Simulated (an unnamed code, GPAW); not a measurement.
## MgCd2N2 (model structure): what the settings do to the optical spectrum

Settings are changed, step by step, from a base run on MgCd2N2 (model structure). The structure is a model built here, which may or may not match a known phase. It was built so: All Ca replaced by Mg and P replaced by N in the P-3m1 structure of CaCd2P2. The cell is first relaxed with the unnamed code.

Calculated with GPAW 26.7.0; DFT, PBE, plane-wave PAW (GPAW data sets), scalar-relativistic, RPA, optical limit.

**1. The structure**

Symmetry: P-3m1, No. 164, trigonal system. Conventional cell: a = 3.670 Å, b = 3.670 Å, c = 6.032 Å, α = 90.00°, β = 90.00°, γ = 120.00°. Cd has 4 N at 2.24 to 2.39 Å nearest. Mg has 6 N at 2.57 Å nearest. Nearest to N lie 4 Cd at 2.24 to 2.39 Å and 3 Mg at 2.57 Å. All Ca replaced by Mg and P replaced by N in the P-3m1 structure of CaCd2P2. Farther neighbours and most contacts between anions are not listed.

**2. Relaxation**

Spectra hang on bond lengths, so the cell is first brought to its minimum.

This step: DFT, PBE, plane-wave PAW, default files, scalar-relativistic, relaxation (unnamed code).

Input file input.yaml:

```yaml
crystal:
  lattice:
    - [3.6695146, 0.0, 0.0]
    - [-1.8347573, 3.17789286, 0.0]
    - [0.0, 0.0, 6.03234912]
  atoms:
    - { symbol: Cd, position: [0.66666667, 0.33333333, 0.3631] }
    - { symbol: Cd, position: [0.33333333, 0.66666667, 0.6369] }
    - { symbol: Mg, position: [0.0, 0.0, 0.0] }
    - { symbol: "N", position: [0.66666667, 0.33333333, 0.7595] }
    - { symbol: "N", position: [0.33333333, 0.66666667, 0.2405] }
kpoints:
  mp_grid: { grid: [7, 7, 4] }
scf:
  occupations: { method: fermi_dirac, width: 0.05 }
hamiltonian:
  xc: pbe
output:
  forces: true
  stress: true
relax:
  f_tol: 0.02
  max_steps: 50
  cell: {}
```

Started as:

```
> dft run input.yaml --threads 1 --pin off --max-ram 4096MiB --backend cpu --events-out ev --progress --plain --runs-dir out
```

Numbers of over 12 decimals in the logs are rounded to 6 here.

The program printed:

```text
Engine: dft, aarch64-unknown-linux-gnu
Pseudopotentials: kind: paw
Pseudopotential: Cd, paw, valence charge 20, recommended cutoff 420 eV (normal), Cd.paw
Pseudopotential: Mg, paw, valence charge 10, recommended cutoff 420 eV (normal), Mg.paw
Pseudopotential: N, paw, valence charge 5, recommended cutoff 420 eV (normal), N.paw
Functional definition: PBE
  parameter kappa = 0.804
[...]
cell:  # Å, volume = 71.7160 Å³
    - [3.466081, 0, 2.3692400705353592e-17]
    - [-1.733041, 3.001714, -1.184620035267679e-17]
    - [3.894815750743649e-17, 0, 6.892996]
  atoms:
    - { symbol: Cd, position: [0.666667, 0.333333, 0.332136] }
    - { symbol: Cd, position: [0.333333, 0.666667, 0.667864] }
    - { symbol: Mg, position: [0, 0, 0] }
    - { symbol: N, position: [0.666667, 0.333333, 0.823010] }
    - { symbol: N, position: [0.333333, 0.666667, 0.176990] }
[key lines of the parts left out:]
SCF converged after 9 iterations
Free energy (F): -19199.434774 eV
Fermi energy:    11.598619 eV
P = ⅓ Tr σ = 0.0014 GPa (0.014 kbar)
```

Run time: 54 s. Hardware: 1 thread of Arm Neoverse V1, shared host; peak memory 0.36 GiB.

Step by step:

| step | energy less that of the first step (eV) | largest force component (eV/Å) | pressure (GPa) | volume (Å³) |
| --- | --- | --- | --- | --- |
| 1 | 0.0000 | 1.6581 | 7.35 | 70.35 |
| 2 | -0.4352 | 0.1819 | 0.74 | 70.53 |
| 3 | -0.5570 | 0.2120 | -0.43 | 71.52 |
| 4 | -0.6895 | 0.1996 | -0.06 | 71.24 |
| 5 | -0.7552 | 0.0774 | -1.12 | 72.13 |
| 6 | -0.7681 | 0.1143 | 0.95 | 70.92 |
| 7 | -0.7705 | 0.0059 | 0.05 | 71.28 |
| 8 | -0.7705 | 0.0090 | -0.02 | 71.31 |
| 9 | -0.7705 | 0.0002 | 0.00 | 71.31 |
| 10* | -0.7904 | 0.0061 | 0.31 | 71.31 |
| 11 | -0.7944 | 0.0082 | 0.13 | 71.55 |
| 12 | -0.7943 | 0.0006 | 0.01 | 71.69 |
| 13* | -0.7953 | 0.0008 | 0.02 | 71.69 |
| 14 | -0.7953 | 0.0005 | 0.00 | 71.72 |
| 15* | -0.7953 | 0.0005 | 0.00 | 71.72 |

Relaxation steps marked * repeat the geometry before them on a plane-wave basis chosen anew for their cell, so energy and pressure can jump there.

Forces are held to the 12 operations that the run works with; a distortion that breaks them can't arise in this run.

| cell as run | before | after | change |
| --- | --- | --- | --- |
| a (Å) | 3.670 | 3.466 | -5.5 % |
| b (Å) | 3.670 | 3.466 | -5.5 % |
| c (Å) | 6.032 | 6.893 | +14.3 % |
| volume (Å³/atom) | 14.07 | 14.34 | +1.9 % |

The atoms that moved most (Å, as changes of fractional coordinates times the final cell):

| atom | dx | dy | dz | length |
| --- | --- | --- | --- | --- |
| N4 | 0.000 | 0.000 | 0.438 | 0.438 |
| N5 | 0.000 | 0.000 | -0.438 | 0.438 |
| Cd1 | 0.000 | 0.000 | -0.213 | 0.213 |
| Cd2 | 0.000 | 0.000 | 0.213 | 0.213 |

The relaxed structure:

```
Cd Mg N
1.0
     3.46608    0.00000    0.00000
    -1.73304    3.00171    0.00000
     0.00000    0.00000    6.89300
Cd Mg N
2 1 2
Direct
  0.66667 0.33333 0.33214
  0.33333 0.66667 0.66786
  0.00000 0.00000 0.00000
  0.66667 0.33333 0.82301
  0.33333 0.66667 0.17699
```

The relaxation ends with a largest force component of 5.1e-4 eV/Å and a pressure of 0.00 GPa.

**3. Ground state**

First the ground state: is it a metal or has it a gap?

This step: DFT, PBE, plane-wave PAW (GPAW data sets), scalar-relativistic, ground state (GPAW 26.7.0).

Input file gs.py:

```python
from ase import Atoms
from ase.dft.bandgap import bandgap
from gpaw import GPAW, PW, FermiDirac

atoms = Atoms(['Cd', 'Cd', 'Mg', 'N', 'N'],
              cell=[[3.46608112, 0.00000000, 0.00000000],
                    [-1.73304056, 3.00171430, 0.00000000],
                    [0.00000000, 0.00000000, 6.89299603]],
              scaled_positions=[[0.66666667, 0.33333333, 0.33213623],
                                [0.33333333, 0.66666667, 0.66786377],
                                [0.00000000, 1.00000000, 0.00000000],
                                [0.66666667, 0.33333333, 0.82300964],
                                [0.33333333, 0.66666667, 0.17699036]],
              pbc=[True, True, True])
atoms.calc = GPAW(mode=PW(500), xc='PBE', kpts={'size': (7, 7, 4), 'gamma': True},
                  occupations=FermiDirac(0.05), maxiter=150, txt='gs.txt')
print('energy (eV)', atoms.get_potential_energy())
print('Fermi level (eV)', atoms.calc.get_fermi_level())
print('valence electrons', atoms.calc.get_number_of_electrons())
print('gap (eV)', bandgap(atoms.calc, output=None)[0])
print('direct gap (eV)', bandgap(atoms.calc, direct=True, output=None)[0])
atoms.calc.write('gs.gpw')
```

Started as:

```
> OMP_NUM_THREADS=1 python gs.py
```

The program printed:

```text
__  _  _
 | _ |_)|_||  |
 |__||  | ||/\| - 26.7.0

Versions:
  Python: 3.12.14
  ASE:    3.29.0
  Numpy:  2.5.5
  Scipy:  1.18.1
  Libxc:  7.0.0

Input parameters:
  mode=PW(ecut=500.0),
  kpts=MonkhorstPack(size=(7, 7, 4), gamma=True),
  maxiter=150,
  occupations=Occupations(name='fermi-dirac', width=0.05, fixmagmom=False),
  xc=XC(name='PBE')

Diagonalizing LCAO Hamiltonian
Converting LCAO to pw mode

[...]
|          0 |       -68.193 |     2.000 |
|        ... |               |           |
|         13 |        -1.538 |     2.000 |
|         14 |        -1.021 |     2.000 |
[...]
|         28 |        16.546 |     0.000 |
|        ... |               |           |
|         30 |        16.814 |     0.000 |

No gap
No difference between direct/indirect transitions

--- standard output ---
energy (eV) -17.943013
Fermi level (eV) 6.535247
valence electrons 44.0
gap (eV) 0.0
direct gap (eV) 0.0
[key lines of the parts left out:]
Converged in 10 steps
Free energy:     -17.947382
dipole moment: (-2.487957, -4.309267, -9.895599)  # |e|*Ang
```

Read-outs, printed or worked out from the files:

- energy: -17.94 eV
- Fermi energy: 6.535 eV
- electrons: 44

There are states at the Fermi level within the smearing, so the occupations stay smeared and the carriers get a Drude term.

**4. Bands for the response**

At the fixed density, many empty bands are solved on the mesh of the response, since the spectrum sums over them.

This step: DFT, PBE, plane-wave PAW (GPAW data sets), scalar-relativistic, bands at fixed density (GPAW 26.7.0).

Input file nscf.py:

```python
from ase.dft.bandgap import bandgap
from gpaw import GPAW, FermiDirac

calc = GPAW('gs.gpw').fixed_density(kpts={'size': (12, 12, 6), 'gamma': True}, nbands=47, convergence={'bands': 41},
                                    occupations=FermiDirac(0.05), txt='nscf.txt')
print('gap (eV)', bandgap(calc, output=None)[0])
print('direct gap (eV)', bandgap(calc, direct=True, output=None)[0])
calc.write('full.gpw', mode='all')
```

Started as:

```
> OMP_NUM_THREADS=1 python nscf.py
```

The program printed:

```text
Diagonalizing LCAO Hamiltonian
Converting LCAO to pw mode
convergence criteria:
- Maximum integral of absolute [eigenst]ate change: 4e-08 eV^2 / valence electron
maximum number of iterations: 150

SCF iterations
|iter     |      energy | eigst |  dens |
|iter:   1||             | +2.67 |       |
|iter:   2||             | +1.67 |       |
|iter:   3||             | +0.87 |       |
[...]
|iter:  14||             | -6.58 |       |
|iter:  15||             | -7.16 |       |
|iter:  16||             | -7.56c|       |
SCF steps: 16
  __  _  _
 | _ |_)|_||  |
 |__||  | ||/\| - 26.7.0

Versions:
  Python: 3.12.14
  ASE:    3.29.0
  Numpy:  2.5.5
  Scipy:  1.18.1
  Libxc:  7.0.0

Input parameters:
  mode=PW(ecut=500.0),
  convergence={'bands': 41},
  gpts=array([18, 18, 36]),
  kpts=MonkhorstPack(size=(12, 12, 6), gamma=True),
  maxiter=150,
  nbands=47,
  occupations=Occupations(name='fermi-dirac', width=0.05, fixmagmom=False),
  parallel={},
  xc=XC(name='PBE')

--- standard output ---
gap (eV) 0.0
direct gap (eV) 0.0
```

**5. Dielectric function, RPA**

Transitions between filled and empty bands, summed over the zone, give the optical response, so mesh, band count and broadening shape it.

The induced potential is part of this response.

This step: DFT, PBE, plane-wave PAW (GPAW data sets), scalar-relativistic, RPA, optical limit (GPAW 26.7.0).

Input file df.py:

```python
from gpaw.response.df import DielectricFunction

df = DielectricFunction('full.gpw', frequencies={'type': 'nonlinear', 'domega0': 0.03, 'omega2': 8},
                        ecut=50,
                        eta=0.2,
                        nbands=41,
                        rate=0.2,
                        txt='df.txt')
for direction in ['x', 'z']:
    df.get_dielectric_function(xc='RPA', direction=direction, filename=f'df_{direction}.csv')
```

Started as:

```
> OMP_NUM_THREADS=1 python df.py
```

The program printed:

```text
Using integrator: PointIntegrator
NonLinearFrequencyDescriptor(from 0.000 to 96.040 eV, 537 points)
Nonperiodic BCs:  [False False False]
Using integrator: PointIntegrator
NonLinearFrequencyDescriptor(from 0.000 to 96.040 eV, 537 points)
Nonperiodic BCs:  [False False False]
Using integrator: PointIntegrator

Calculating chi0 body with:
    Ground state adapter containing:
    Number of spins: 1
    Number of kpoints: 864
    Number of irreducible kpoints: 100
    Number of completely occupied states: 18
    Number of partially occupied states: 23

[...]
Integral kind: spectral function wings

Calculating drude chi0 with:
    Number of frequency points:537
    Plasma frequency decay rate: 0.2 eV

    Ground state adapter containing:
    Number of spins: 1
    Number of kpoints: 864
    Number of irreducible kpoints: 100
    Number of completely occupied states: 18
    Number of partially occupied states: 23

Symmetries of q_c:
    Direct symmetries (Uq -> q): 12
    Indirect symmetries (TUq -> q): 0
In total 12 allowed symmetries.

100 groups of equivalent kpoints. 88.425926% reduction.

Integral kind: intraband
Plasma frequency:
[[1.09+0.j 0.  +0.j 0.  +0.j]
 [0.  +0.j 1.09+0.j 0.  +0.j]
 [0.  +0.j 0.  +0.j 1.03-0.j]]
```

Sum at mesh points, not converged in k. Im ε against photon energy; read off at these points:

| photon energy (eV) | E ∥ x | E ∥ z |
| --- | --- | --- |
| 1.00 | 5.97 | 14.4 |
| 1.50 | 5.41 | 12.2 |
| 2.00 | 5.46 | 11.0 |
| 2.24 | 6.41 | 12.1 |
| 2.50 | 5.70 | 13.0 |
| 3.00 | 4.68 | 8.79 |
| 3.50 | 4.28 | 6.35 |
| 4.00 | 4.95 | 5.44 |
| 4.29 | 6.08 | 4.81 |
| 4.50 | 5.61 | 4.10 |
| 5.00 | 6.16 | 3.14 |
| 5.27 | 6.52 | 2.68 |
| 5.50 | 5.65 | 2.36 |
| 6.00 | 5.23 | 2.30 |
| 6.50 | 6.39 | 2.58 |
| 7.00 | 5.56 | 3.35 |
| 7.50 | 4.35 | 3.83 |
| 8.00 | 3.01 | 3.88 |
| 8.50 | 3.17 | 3.79 |
| 9.00 | 3.60 | 3.83 |
| 9.50 | 3.35 | 3.27 |
| 10.00 | 2.84 | 2.16 |
| 10.50 | 2.42 | 1.54 |
| 11.00 | 2.18 | 1.31 |
| 11.50 | 2.10 | 1.31 |
| 12.00 | 1.85 | 1.25 |
| 12.50 | 1.67 | 1.20 |
| 13.00 | 1.40 | 1.28 |
| 13.50 | 1.32 | 1.27 |
| 14.00 | 1.20 | 1.05 |
| 14.50 | 1.15 | 0.964 |
| 15.00 | 0.979 | 1.12 |
| 15.50 | 0.882 | 1.03 |
| 16.00 | 0.794 | 1.07 |
| 16.50 | 0.724 | 1.05 |
| 17.00 | 0.576 | 0.982 |

The most distinct maxima of the Im ε (E ∥ x) lie at 2.24, 5.27 and 6.44 eV, the highest at 5.27 eV. 

**6. Local-field cutoff, 20 eV**

Local fields come from the short-wavelength part of the response; the cutoff sets how many plane waves describe it.

Input file df.py:

```python
from gpaw.response.df import DielectricFunction

df = DielectricFunction('full.gpw', frequencies={'type': 'nonlinear', 'domega0': 0.03, 'omega2': 8},
                        ecut=20,
                        eta=0.2,
                        nbands=41,
                        rate=0.2,
                        txt='df.txt')
for direction in ['z']:
    df.get_dielectric_function(xc='RPA', direction=direction, filename=f'df_{direction}.csv')
```

Started as:

```
> OMP_NUM_THREADS=1 python df.py
```

The program printed:

```text
Using integrator: PointIntegrator
NonLinearFrequencyDescriptor(from 0.000 to 96.040 eV, 537 points)
Nonperiodic BCs:  [False False False]
Using integrator: PointIntegrator
NonLinearFrequencyDescriptor(from 0.000 to 96.040 eV, 537 points)
Nonperiodic BCs:  [False False False]
Using integrator: PointIntegrator

Calculating chi0 body with:
    Ground state adapter containing:
    Number of spins: 1
    Number of kpoints: 864
    Number of irreducible kpoints: 100
    Number of completely occupied states: 18
    Number of partially occupied states: 23

[...]
Integral kind: spectral function wings

Calculating drude chi0 with:
    Number of frequency points:537
    Plasma frequency decay rate: 0.2 eV

    Ground state adapter containing:
    Number of spins: 1
    Number of kpoints: 864
    Number of irreducible kpoints: 100
    Number of completely occupied states: 18
    Number of partially occupied states: 23

Symmetries of q_c:
    Direct symmetries (Uq -> q): 12
    Indirect symmetries (TUq -> q): 0
In total 12 allowed symmetries.

100 groups of equivalent kpoints. 88.425926% reduction.

Integral kind: intraband
Plasma frequency:
[[1.09+0.j 0.  +0.j 0.  +0.j]
 [0.  +0.j 1.09+0.j 0.  +0.j]
 [0.  +0.j 0.  +0.j 1.03-0.j]]
```

The local-field cutoff is low, so local fields may not be converged.

The runs together. Im ε against photon energy; read off at these points:

| photon energy (eV) | base run | local-field cutoff, 20 eV |
| --- | --- | --- |
| 1.0 | 14.4 | 14.5 |
| 1.5 | 12.2 | 12.3 |
| 2.0 | 11.0 | 11.1 |
| 2.5 | 13.0 | 12.9 |
| 3.0 | 8.79 | 8.72 |
| 3.5 | 6.35 | 6.29 |
| 4.0 | 5.44 | 5.38 |
| 4.5 | 4.10 | 4.05 |
| 5.0 | 3.14 | 3.12 |
| 5.5 | 2.36 | 2.36 |
| 6.0 | 2.30 | 2.30 |
| 6.5 | 2.58 | 2.63 |
| 7.0 | 3.35 | 3.44 |
| 7.5 | 3.83 | 4.07 |
| 8.0 | 3.88 | 4.12 |
| 8.5 | 3.79 | 4.01 |
| 9.0 | 3.83 | 3.93 |
| 9.5 | 3.27 | 3.29 |
| 10.0 | 2.16 | 2.17 |
| 10.5 | 1.54 | 1.56 |
| 11.0 | 1.31 | 1.34 |
| 11.5 | 1.31 | 1.35 |
| 12.0 | 1.25 | 1.27 |
| 12.5 | 1.20 | 1.21 |
| 13.0 | 1.28 | 1.30 |
| 13.5 | 1.27 | 1.31 |
| 14.0 | 1.05 | 1.14 |
| 14.5 | 0.964 | 1.17 |
| 15.0 | 1.12 | 1.28 |
| 15.5 | 1.03 | 1.02 |
| 16.0 | 1.07 | 1.08 |
| 16.5 | 1.05 | 1.02 |
| 17.0 | 0.982 | 0.948 |

(Continued in part 2 of 2.)

[Machine, clock and banner lines and Python warnings are left out of the logs.]

[Logs are printed without paths, hosts, clocks, repeated set-up lines and the standing remarks that a program may print on its own settings, such as how far it seeks lower states.]

[Hosts, paths, dates, database ids (printed as entryN), source tags and the programs' standing remarks are cut or masked in the printed files.]
